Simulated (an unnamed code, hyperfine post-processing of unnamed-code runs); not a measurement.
# NaFeF3: paramagnetic NMR shifts, part 2 of 2

Aim: the shifts that the unpaired electrons of Fe give to the NMR lines of 23Na and 19F in NaFeF3 at 340 K.

DFT, PBEsol+U, plane-wave PAW, default files, collinear spin, scalar-relativistic.

So far. Step 2 (All moments parallel): Spin density in the bc plane of the conventional cell at fractional x = 0.000, with atoms of Fe and Na and F within 0.2 Å of it.

In doubt: where a d or f shell is part filled, a hybrid can land on a higher state (unnamed code), so the values of those runs are not to be relied on.

### Step 3. Reversing single moments

Above the ordering point the moments are not free: their couplings set the Weiss constant, which scales every shift. Reversing one ion measures these couplings, and shows at once how much of each shift that ion sends.

Input file input.yaml:

```yaml
crystal:
  lattice:
    - [1.56887, -5.10435, 0.0]
    - [1.56887, 5.10435, 0.0]
    - [0.0, 0.0, 7.45875]
  atoms:
    - { symbol: Fe, position: [0.0, 0.0, 0.0], spin: -3.4 }
    - { symbol: Fe, position: [0.0, 0.0, 0.5], spin: 3.4 }
    - { symbol: Na, position: [0.7496326073, 0.2503673927, 0.25] }
    - { symbol: Na, position: [0.2503673927, 0.7496326073, 0.75] }
    - { symbol: F, position: [0.3699678523, 0.6300321477, 0.0571128607] }
    - { symbol: F, position: [0.6300321477, 0.3699678523, 0.5571128607] }
    - { symbol: F, position: [0.6300321477, 0.3699678523, 0.9428871393] }
    - { symbol: F, position: [0.3699678523, 0.6300321477, 0.4428871393] }
    - { symbol: F, position: [0.0824917569, 0.9175082431, 0.25] }
    - { symbol: F, position: [0.9175082431, 0.0824917569, 0.75] }
magnetization:
  spin_polarized: true
kpoints:
  mp_grid: { grid: [7, 7, 3] }
scf:
  lower_state_search: "off"
  occupations: { method: fermi_dirac, width: 0.02 }
hamiltonian:
  xc: pbesol
  hubbard: [{ species: Fe, l: d, u_eff: 3 }]
output:
  efg: { contact_densities: true, quadrupole_moments_barn: { Na: 0.104 } }
  forces: false
```

On the command line:

```sh
> dft run input.yaml --threads 4 --pin off --max-ram 8192MiB --backend cpu --events-out ev --progress --plain --runs-dir out
```

Log:

```text
[a pick of lines, long numbers rounded; other set-up, energy and force rows are left out]
[...]
atom   1  Fe V_zz =   +17.900456   η = 0.6880   by run symmetry: allowed
[...]
atom   2  Fe V_zz =   +17.900401   η = 0.6880   by run symmetry: allowed
[...]
atom   3  Na V_zz =    +0.184228   η = 0.2537   by run symmetry: allowed   C_q = +0.4633 MHz
[...]
atom   4  Na V_zz =    +0.184228   η = 0.2537   by run symmetry: allowed   C_q = +0.4633 MHz
[...]
atom   5  F  V_zz =    -4.640188   η = 0.5919   by run symmetry: allowed
[...]
atom   6  F  V_zz =    -4.640184   η = 0.5919   by run symmetry: allowed
[...]
atom   7  F  V_zz =    -4.640188   η = 0.5919   by run symmetry: allowed
[...]
atom   8  F  V_zz =    -4.640184   η = 0.5919   by run symmetry: allowed
[...]
atom   9  F  V_zz =    +6.189388   η = 0.6167   by run symmetry: allowed
[...]
atom  10  F  V_zz =    +6.189388   η = 0.6167   by run symmetry: allowed
[...]
Occupation matrices written to <dir>
```

Wall time 19 s (4 threads of Arm Neoverse V1, shared host); peak memory 0.87 GiB; 75 s of CPU time.

The parallel state has -16656.2123 eV at zero smearing. Each flip reverses one ion with all its periodic images. It gives an energy and, by half the change of the contact field, the share of that set of ions in each shift at 340 K (ppm; atoms of one site can get unlike shares):

| atom reversed | energy (eV) | change (meV) | Na | F(1) | F(2) |
| --- | --- | --- | --- | --- | --- |
| Fe1 | -16656.2360 | -23.8 | 607 | 355 / 21900 | 12100 |

In mean-field theory Θ = ΔE (S + 1) / (6 S k_B): Θ = -69 K. Couplings between an ion and its own images are missing, and in this cell images lie no farther than 1.2 times the shortest distance between magnetic ions, so couplings that may matter are lost and this Θ is not relied on. Θ = 0 is used for the shifts.

### Step 4. Other levels of theory

Spin transfer to the ligands hangs on how far the functional delocalises the open shell, so other levels show how much the fields depend on it.

Contact fields (T) with all moments parallel; times on 4 threads of Arm Neoverse V1, shared host. HSE06 ran on a 5×5×2 mesh, against 7×7×3 for the first row. r2SCANh ran on a 5×5×2 mesh, against 7×7×3 for the first row. Each level takes the cutoff that its files ask for.

| level | moment (μB) | time | Na | F(1) | F(2) |
| --- | --- | --- | --- | --- | --- |
| PBEsol +U Fe 3 eV | 8.00 | 20 s | 0.307 | 5.62 | 6.12 |
| PBEsol (gap closed) | 8.00 | 12 s | 0.301 | 6.19 | 6.65 |
| HSE06 (in doubt) | 8.00 | 2 min | 0.166 | 5.84 | 6.47 |
| r2SCANh (in doubt) | 8.00 | 1.8 min | 0.178 | 6.39 | 7.34 |

### Step 5. Scaling to the paramagnet

The shift is δ = B · g μB (S + 1) / (3 k_B (T − Θ)) with g = 2; at 340 K and Θ = 0 K one tesla gives 3951 ppm. The anisotropy is a sum over point dipoles on the Fe ions, scaled alike; on atoms bound to Fe, spin in their own p shell adds an anisotropy that this leaves out.

| site | nucleus | δ_iso (ppm) | with the calculated Θ | reduced anisotropy (ppm) | asymmetry |
| --- | --- | --- | --- | --- | --- |
| Na | 23Na | 1210 | 1010 | 1350 | 0.52 |
| F(1) | 19F | 22200 | 18500 | -2740 | 0.30 |
| F(2) | 19F | 24200 | 20100 | 4740 | 0.10 |

The reduced anisotropy is δ_zz − δ_iso, with zz the principal value farthest from δ_iso. The Weiss constant adds its own doubt: exchange couplings from semilocal functionals with a U can miss even their sign, and a Θ lower by 100 K would lower every shift by 23 %.

23Na MAS at 11.7 T (131.8 MHz), 60 kHz, 340 K; contact and dipolar shift alone, no orbital or quadrupolar part; lines under 1.5 % of the strongest are left out. Lines of the NMR spectrum (strongest = 100):

| position (ppm) | label | intensity |
| --- | --- | --- |
| -150.9 | Na -3 | 5.5 |
| 304.1 | Na -2 | 25 |
| 759.2 | Na -1 | 100 |
| 1214.3 | Na centre | 84 |
| 1669.4 | Na +1 | 51 |
| 2124.4 | Na +2 | 37 |
| 2579.5 | Na +3 | 11 |
| 3034.6 | Na +4 | 2.5 |

### Step 6. A run that failed

One trial run was spoilt on purpose (spin-orbit coupling on scalar files).

input.yaml: that of step 3 with these lines changed.

```diff
@@ -6,4 +6,4 @@
   atoms:
-    - { symbol: Fe, position: [0.0, 0.0, 0.0], spin: -3.4 }
-    - { symbol: Fe, position: [0.0, 0.0, 0.5], spin: 3.4 }
+    - { symbol: Fe, position: [0.0, 0.0, 0.0], spin: 4.0 }
+    - { symbol: Fe, position: [0.0, 0.0, 0.5], spin: 4.0 }
     - { symbol: Na, position: [0.7496326073, 0.2503673927, 0.25] }
@@ -18,2 +18,3 @@
   spin_polarized: true
+  spin_orbit: true
 kpoints:
@@ -23,2 +24,3 @@
   occupations: { method: fermi_dirac, width: 0.02 }
+  max_iter: 60
 hamiltonian:
@@ -26,4 +28,5 @@
   hubbard: [{ species: Fe, l: d, u_eff: 3 }]
+  pseudopotentials: { kind: nc }
 output:
   efg: { contact_densities: true, quadrupole_moments_barn: { Na: 0.104 } }
-  forces: false
+  forces: true
```

Log:

```text
Error: 3 input errors — fix all and re-run
  1. inconsistent input (magnetization.spin_orbit, magnetization.noncollinear): true requires noncollinear: true — spin–orbit coupling acts on 2-spinor wavefunctions; set both flags
  2. inconsistent input (magnetization.spin_orbit, hamiltonian.pseudopotentials.kind): true requires a fully-relativistic hamiltonian.pseudopotentials.kind (nc_fr or paw_fr), or kind: all_electron without datasets and paw, which then solves Dirac's equation on LAPW. paw_fr resolves this project's PAW files (source: dft) by j as it reads them
```

The job ended after 0.02 s (4 threads; peak memory 0.032 GiB).

The program refused it. It gives no fields.

### Step 7. Results

```yaml
spin_of_fe: 2.00
weiss_constant_mean_field_rough_not_used: -69 K
23na_contact_shift_at_340_k_theta_0_k: 1210 ppm
19f_contact_shift_at_340_k_theta_0_k: 22200, 24200 ppm
```

In words: At 340 K the Fe moments shift 23Na on Na by 1210 ppm, 19F on F(1) by 22200 ppm and 19F on F(2) by 24200 ppm, scaled with a pure Curie law. No measured Weiss constant is at hand, and the one from single flips is too rough to scale with, so the shifts are given for a pure Curie law; each 30 K of Θ would move them by about 9 %. The calculated Θ of -69 K would multiply them by 0.83. 1 further run of this session (trial settings, or flips that did not finish) is not shown. All this holds only well above the ordering temperature and the strongest exchange, neither of which is computed. The orbital (chemical) shift and the pseudocontact shift from g anisotropy are not included. The moment is taken as spin only; Fe in this state can carry an orbital part, which raises the real effective moment. For anions bound to the magnetic ion the point-dipole anisotropy lacks the spin in their own p orbitals, and their lines are broad and relax fast. The dipole sum is for a spherical crystallite; bulk susceptibility, which broadens real lines, and quadrupolar couplings are left out.

[Logs are printed without paths, hosts, clocks, repeated set-up lines and the standing remarks that a program may print on its own settings, such as how far it seeks lower states.]

[Hosts, paths, dates, database ids (printed as entryN), source tags and the programs' standing remarks are cut or masked in the printed files.]
